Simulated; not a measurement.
# ZnO (P6_3mc): Lu_Zn, q = −1, part 2 of 2

Aim: the structure, spin and electronic states of Lu_Zn in ZnO (P6_3mc) with charge −1. The model is a cell of 72 host atoms with 1 Zn taken out and 1 Lu put in.

Plane-wave PAW DFT, r2SCAN; relaxation and single points of a defect supercell at fixed charge in a uniform background.

So far: Set-up; Relaxation, r2SCAN.

### 3. Single point on the relaxed structure

Level of this step: plane-wave PAW DFT, r2SCAN; single point of a charged defect supercell on the structure relaxed with r2SCAN; PAW set soft_1.

Defect states can disperse in a cell of this size, so the energy is taken again at a 2×2×2 shifted mesh, on the relaxed structure. This run also reports how far each state near the gap is spread.

The sampling is now a 2×2×2 shifted mesh.

File qm1.point/input.yaml:

```yaml
crystal:
  checkpoint: "../qm1.relax.run"
  host: checkpoint
total_charge: -1
basis:
  ecutwfc: 500
  xc_grid: 2
hamiltonian:
  xc: r2scan
  pseudopotentials: { kind: paw, paw: { folder: soft_1 } }
kpoints:
  mp_grid: { grid: [2, 2, 2], shift: [0.5, 0.5, 0.5] }
scf:
  occupations: { method: fermi_dirac, width: 0.01 }
  max_iter: 100
output:
  forces: true
  eigenvalues: true
  charged_corrections:
    epsilon: [5.3, 5.3, 5.34]
    static_epsilon: [10.07, 10.07, 10.93]
    defect_position: [0.444444, 0.555556, 0.500209]
  eigenstates: { localisation: true }
  populations: true
  band_densities: [{ bands: [v1, v1] }, { bands: [c1, c1] }]
  write_density: true
  write_potential: true
  volumetric_format: npy
checkpoint:
  read: "../qm1.relax.run"
  write: "../qm1.point.run"
  compress: false
  write_wavefunctions: false
  write_every: 100000
```

Launch:

```bash
dft run input.yaml --threads 4 --pin off --max-ram 15073MiB --backend cpu --events-out ev --progress --plain --runs-dir out
```

Numbers of over 12 decimals in the logs are rounded to 6 here.

The program printed:

```text
[...]
crystal.checkpoint: the structure is that of <dir>, a `relax` run, at its step 6: its result, under r2scan at a charge of -1 e; 72 atoms read, 0 with a starting moment; crystal.structure_sha256 for this input is
Lu: projections on atomic orbitals take those of the free atom [Kr 4d10] 4f14 5s2 5p6 5d1 6s2, of charge +0.00 (hamiltonian.pseudopotentials.projection_atoms); the dataset's partial waves leave at most 4.6e-5 of an orbital's norm unspanned inside its sphere
[...]
Crystal: 72 atoms, lattice volume = 850.248 Å³
Basis set: ecut = 500 eV, 21561 PW (Γ), exchange–correlation on 144×144×160 points (8 copies of the dense FFT grid, shifted against one another)
Bands: 403, of which v1, the nominal top of the filled ones, is band 331 counted from 1 (330 counted from 0)
Symmetry: 1 space group operations
[...]
k-points: 4 of 8 (time reversal used)
[...]
Stability of the state it starts from, as read at its close in the unpolarized treatment: not read negative (Ritz values of 1 − χ₀K, real part plus size of imaginary part, from 1.0 to 1.3, by its mixing steps under no symmetry)
[...]
SCF iter   7: F=-151629.920308 eV  HF=-151629.920308 eV  |F-HF|=1.63e-8  |Δ(HF+E_count)|=   2.84e-7  Δρ=3.03e-6  dr2=7.40e-8  dr2_τ=4.68e-9  ethr=1.51e-11  ⟨swp⟩=13.0  Hψ=16782  notcnv=0
SCF 1 converged in 7 iterations: F = -151629.920308 eV  dr2 = 7.40e-8
[...]
SCF converged after 7 iterations
Free energy (F): -151629.920308 eV
[...]
Internal energy: -151629.920308 eV  (E = F + TS)
E sigma→0 (E₀):  -151629.920308 eV
Fermi energy:    10.207742 eV
[...]
--- Forces (eV/Å), atoms counted from 1 ---
  atom   1  Zn    -0.00998397     0.00410126     0.00145633
  atom   2  Zn     0.01015118    -0.00487683     0.00475714
  [... 8 atoms left out ...]
  atom  11  O      0.00848790    -0.00998973     0.01037498
  [... 1 atom left out ...]
  atom  13  Zn    -0.00332495     0.00596680     0.01207794
  [... 21 atoms left out ...]
  atom  35  O     -0.02180713    -0.00589245    -0.01111988
  atom  36  O      0.01246722     0.00135835     0.01011906
  atom  37  Zn    -0.00676818     0.00271971     0.00303980
  atom  38  Lu     0.02959301     0.02488554    -0.01313074
  [... 1 atom left out ...]
  atom  40  O      0.00261845     0.00363861    -0.00694271
  [... 2 atoms left out ...]
  atom  43  O     -0.00243536    -0.00689521     0.02021013
  [... 1 atom left out ...]
  atom  45  Zn    -0.00401090    -0.00121839     0.00631233
  atom  46  Zn     0.00617229     0.01175891     0.00780981
  [... 26 atoms left out ...]
  max |Σ_I F_I| component: 2.13e-2 eV/Å
[...]
F Makov-Payne    = n/a  (the rows are of the electrons' constant alone; dft place-levels tells what screens the charge)
[...]
--- Band table (eV) ---
[...]
[... further k-points left out ...]
--- Löwdin populations: 72 sites ---
  site symbol       q [e]
     0     Zn     10.5460
     1     Zn     10.5486
  [... 8 atoms left out ...]
    10      O      7.1029
  [... 1 atom left out ...]
    12     Zn     10.5442
  [... 21 atoms left out ...]
    34      O      7.1036
    35      O      7.2959
    36     Zn     10.5431
    37     Lu     24.2136
  [... 1 atom left out ...]
    39      O      7.1058
  [... 2 atoms left out ...]
    42      O      7.1029
  [... 1 atom left out ...]
    44     Zn     10.5444
    45     Zn     10.5398
  [... 26 atoms left out ...]
  spilling = 0.008893 (of n_electrons = 662.000000)
--- Band densities, each state counted as filled ---
  window                                       electrons  max residual (eV)  cut levels
  bands: [v1, v1]                               2.000000             1.9e-9           0
  bands: [c1, c1]                               2.000000             2.3e-4           0
```

Run time: 3.6 min. Hardware: 4 threads of Arm Neoverse V2, shared host; peak memory 7.5 GiB; 14 min of CPU time.

Under r2SCAN at a 2×2×2 shifted mesh the largest force component on this structure is 0.03 eV/Å.

From eigenstates.tsv, first k-point; energies on the run's zero. The participation number counts the atoms that a state is spread over, of 72; bands count from 0.

```
spin  band  energy (eV)  occupation  participation  largest share on  share
both   325        6.811        2.00           54.7               O15   0.04
both   326        6.825        2.00           50.2               O63   0.03
both   327        6.832        2.00           53.3               O44   0.04
both   328        6.966        2.00           55.7               O51   0.03
both   329        7.043        2.00           52.6               O55   0.04
both   330        9.830        2.00           71.0               O48   0.02
both   331       10.703        0.00           59.0              Zn22   0.03
both   332       10.723        0.00           59.3              Zn13   0.02
both   333       10.997        0.00           70.1               O64   0.02
both   334       11.619        0.00           57.3                O3   0.03
both   335       11.647        0.00           57.9               O52   0.03
```

Under r2SCAN at the first k-point of a 2×2×2 shifted mesh, the highest filled state is spread over 71 of 72 atoms, and the lowest empty one, 0.87 eV above it, is spread over 59 of 72 atoms.

Valence electrons by atom (Löwdin), nearest atoms first, with the excess over far atoms of the same element, which can also hold differences between inequivalent host sites (the log counts sites from 0):

```
atom  distance from the centre (Å)  electrons  excess
Lu38                          0.05     24.214       -
 O40                          2.04      7.106  -0.221
 O43                          2.09      7.103  -0.224
 O35                          2.09      7.104  -0.223
 O11                          2.10      7.103  -0.224
 O36                          3.11      7.296  -0.031
Zn37                          3.29     10.543  -0.007
Zn45                          3.29     10.544  -0.005
```

Smooth density of the highest filled band in the ac plane at fractional y = 0.556, through the centre, with atoms of Zn and O and Lu within 0.45 Å of it.

Ten steps, logarithmic in the rise over the least value, from '0' (0.04 × 1e-2 Å⁻³) to '9' (3.31 × 1e-2 Å⁻³), each cell a mean:
```
234433111233333111223433211
134443111134442111234443111
234443211234433212234443211
334444443333333334444443333
432234454320013455432223455
323422454215531354323422455
258972343148972244258972344
159983243148862243169973243
226651343214431343236642344
432123444320012344332123444
443344444311212344443334444
325634433226641233434633333
223423211115631111233432211
134432111111211111134443100
234433222232333222234443211
333333333333333333333333333
432123444421123444432123444
313422454325542454313422444
158862344259973344248962343
159972233159973243159973233
136641333214531343226641233
321123344432234444321123333
432234434443444443442234433
335634322335644322334634322
```
Columns run along a (9.7 Å), rows up along c (10.4 Å). Atoms in or near the plane, at fractional coordinates: Zn at (0.11, 0.00), O at (0.11, 0.19), Zn at (0.11, 0.50), O at (0.11, 0.69), Zn at (0.44, 0.01), O at (0.44, 0.20), Lu at (0.44, 0.50), O at (0.44, 0.70), Zn at (0.78, 0.00), O at (0.78, 0.19), Zn at (0.78, 0.50), O at (0.78, 0.69).

Smooth density of the lowest empty band in the ac plane at fractional y = 0.556, through the centre, with atoms of Zn and O and Lu within 0.45 Å of it.

Ten steps, logarithmic in the rise over the least value, from '_' (0.03 × 1e-2 Å⁻³) to '@' (4.33 × 1e-2 Å⁻³), each cell a mean:
```
::::--==::......__..::::------::....------==--::..____
::--------::..____..--======--......::========::______
::------::::........::--====--::::::--========--......
::::::::::....::::::::::::------==============--------
--..____....::::::::..____..::==++++==----::----======
::..--==--..::--::....==++--..--++++--::==++--::======
..++%%%%**::::::::..--##@@##--::====::++%%@@**::--==--
..**@@@@**--::::::::--##%%##--::==--..++@@@@##::--==--
..--****==....::::::::==++--..::==--::--**##++::--==--
--..........::::::....::::__..--======--::::----======
==--::....::::::::..__::::....--========------========
--::====..::::........--++--..::----======**----------
::::----..::::........==++--__..::::------==--::..__..
::--------::....______::--........::::--======--..____
::------::::......__....::::::::::::----======--......
::::::::..........::::::::::--------------------------
--..______..::::--::::::....--========--::::::--======
::..--==::..::----::::==++==..--++++--::--==--::======
..++%%%%**::::----::--##@@%%--::====::==%%@@**::--==--
..**@@@@##::::----::--%%@@%%--::==--..++@@@@**::::--::
..--****==..::::--::::==++--..--====::--**##==..----::
::..........::::----::::..::--========--::::::--------
--::......::::::::----::----============--::--==------
--::====..::....::--::--++--====----======++::----::::
```
Columns run along a (9.7 Å), rows up along c (10.4 Å). Atoms in or near the plane, at fractional coordinates: Zn at (0.11, 0.00), O at (0.11, 0.19), Zn at (0.11, 0.50), O at (0.11, 0.69), Zn at (0.44, 0.01), O at (0.44, 0.20), Lu at (0.44, 0.50), O at (0.44, 0.70), Zn at (0.78, 0.00), O at (0.78, 0.19), Zn at (0.78, 0.50), O at (0.78, 0.69).

Electrostatic potential energy in the ac plane at fractional y = 0.556, through the centre, with atoms of Zn and O and Lu within 0.45 Å of it. With pseudopotentials it is smooth inside the atoms' cores, unlike the true potential.

Values in eV, 13 rows by 16 columns, each cell a mean:
```
  0 -32 -28   4  11   8 -17 -29  -3  10  10  -9 -36 -19   8  11
 11   9   9  11  11  11  10  10  11  11  11  10   8  10  11  11
 10  11  11   9   5   8  11  10  10   6   6  10  11  11   8   6
  6 -21 -18   7   5   8 -13 -27   1   6   6  -2 -25  -6   6   4
  9 -14 -11  10  10  10  -4 -14   5  10  11   3 -18  -1  11  11
  2 -20 -14   7  10   4 -17 -26  -5   8  10   0 -21 -11   8  11
-10 -50 -41   1   9  -3 -46 -54 -26   6   9 -16 -51 -36   4  10
  7  -5  -2   9  10   6 -11 -19  -2   9  11   6  -6   0  10  11
 11  11  11  11  10  10   9   9   9  10  10  11  11  11  10  10
  9   0   2   8   3   8   0  -8   7   5   5   7  -2   5   6   2
  5 -29 -24   8   8   9 -15 -29   1   8   8  -4 -33 -13   9   8
 10  -1   1  10  11  10   3  -2   8  11  11   8  -4   5  11  11
 -4 -42 -38   1  11   4 -35 -48 -14  10  10 -16 -46 -28   7  11
```
Columns run along a (9.7 Å; values clipped at the 3rd and 97th percentile), rows up along c (10.4 Å). Atoms in or near the plane, at fractional coordinates: Zn at (0.11, 0.00), O at (0.11, 0.19), Zn at (0.11, 0.50), O at (0.11, 0.69), Zn at (0.44, 0.01), O at (0.44, 0.20), Lu at (0.44, 0.50), O at (0.44, 0.70), Zn at (0.78, 0.00), O at (0.78, 0.19), Zn at (0.78, 0.50), O at (0.78, 0.69).

From the caveats of place-levels on the r2SCAN run of this state at a 2×2×2 shifted mesh, each cut to its opening words:

- charge −1: it parts from the run at its places by a charge that spreads by about 3.7 Å along one vector (1.5 Å or more is wide), by its potential at epsilon [5.3, 5.3, [...]
- charge −1: a band-filling correction moves a carrier to the host's band edge, which changes its energy by -1.985 eV
- charge −1: its alignment with the host at atomic sites is doubtful: the mean over the far sites moves by -0.0848 eV from their farther parts to their nearer, more than [...]
- charge −1: its displacements don't fall off away from the defect: farther atoms stand 0.017 Å off the host's places

### 4. Results

```
charge                                                                 : −1
total moment                                                           : none, the run has no spin polarisation
energy gained in the first finished relaxation of this state as set up : 1.60 eV, from the randomly displaced start
largest displacement from the ideal sites                              : 0.12 Å
neighbours of Lu38                                                     : O 2.08, O 2.08, O 2.08, O 2.09, O 3.06, Zn 3.26, Zn 3.26, Zn 3.26, Zn 3.29, Zn 3.29, Zn 3.30, Zn 3.30, Zn 3.30, Zn 3.30 Å
move of Lu38 off its site                                              : 0.05 Å
highest filled state at the first k-point                              : spread over 71 of 72 atoms
lowest empty state at the first k-point                                : 0.87 eV above it, spread over 59 of 72 atoms
```

**Reading.** At charge −1 the cell relaxes by 1.60 eV from its start (a figure that depends in part on that start) in its first finished relaxation; after the last one (r2SCAN) atoms stand up to 0.12 Å from the ideal sites; at the first k-point the highest filled state is spread over 71 of 72 atoms and the lowest empty one lies 0.87 eV above it. place-levels (r2SCAN) holds charge −1 at 0 μB (lowest) and 2 μB (1.07 eV over the lowest), and puts (0/−1) at 1.26 eV (with band filling) above the valence top, with a gap of 1.23 eV. The energy fell by 1.602 eV from the randomly displaced start; against the sites as typed, O11 ends farthest off, by 0.12 Å, once the mean shift is taken out. Against a neutral run at the same places, place-levels reads the difference in charge as wide (3.72 Å where it is widest against the cell, wide from 1.46 Å); the carrier so read can be that of either run. Under r2SCAN at a 2×2×2 shifted mesh, the place-levels run that reads this state adds a band-filling term of -1.99 eV, which it does where it finds carriers beyond a band edge of the host. Limits: r2SCAN makes the gap too small and tends to spread out bound carriers; spin–orbit coupling, which can matter with heavy atoms, is left out.

[Logs are printed without paths, hosts, clocks, repeated set-up lines and the standing remarks that a program may print on its own settings, such as how far it seeks lower states.]

[Hosts, paths, dates, database ids (printed as entryN), source tags and the programs' standing remarks are cut or masked in the printed files.]

[A defect's name tells the site on which it was built; relaxed atoms can leave that site.]

[For some hosts the program warned that the k-mesh of the response run may be too coarse for force constants and the static dielectric constant; such warnings are not shown here.]
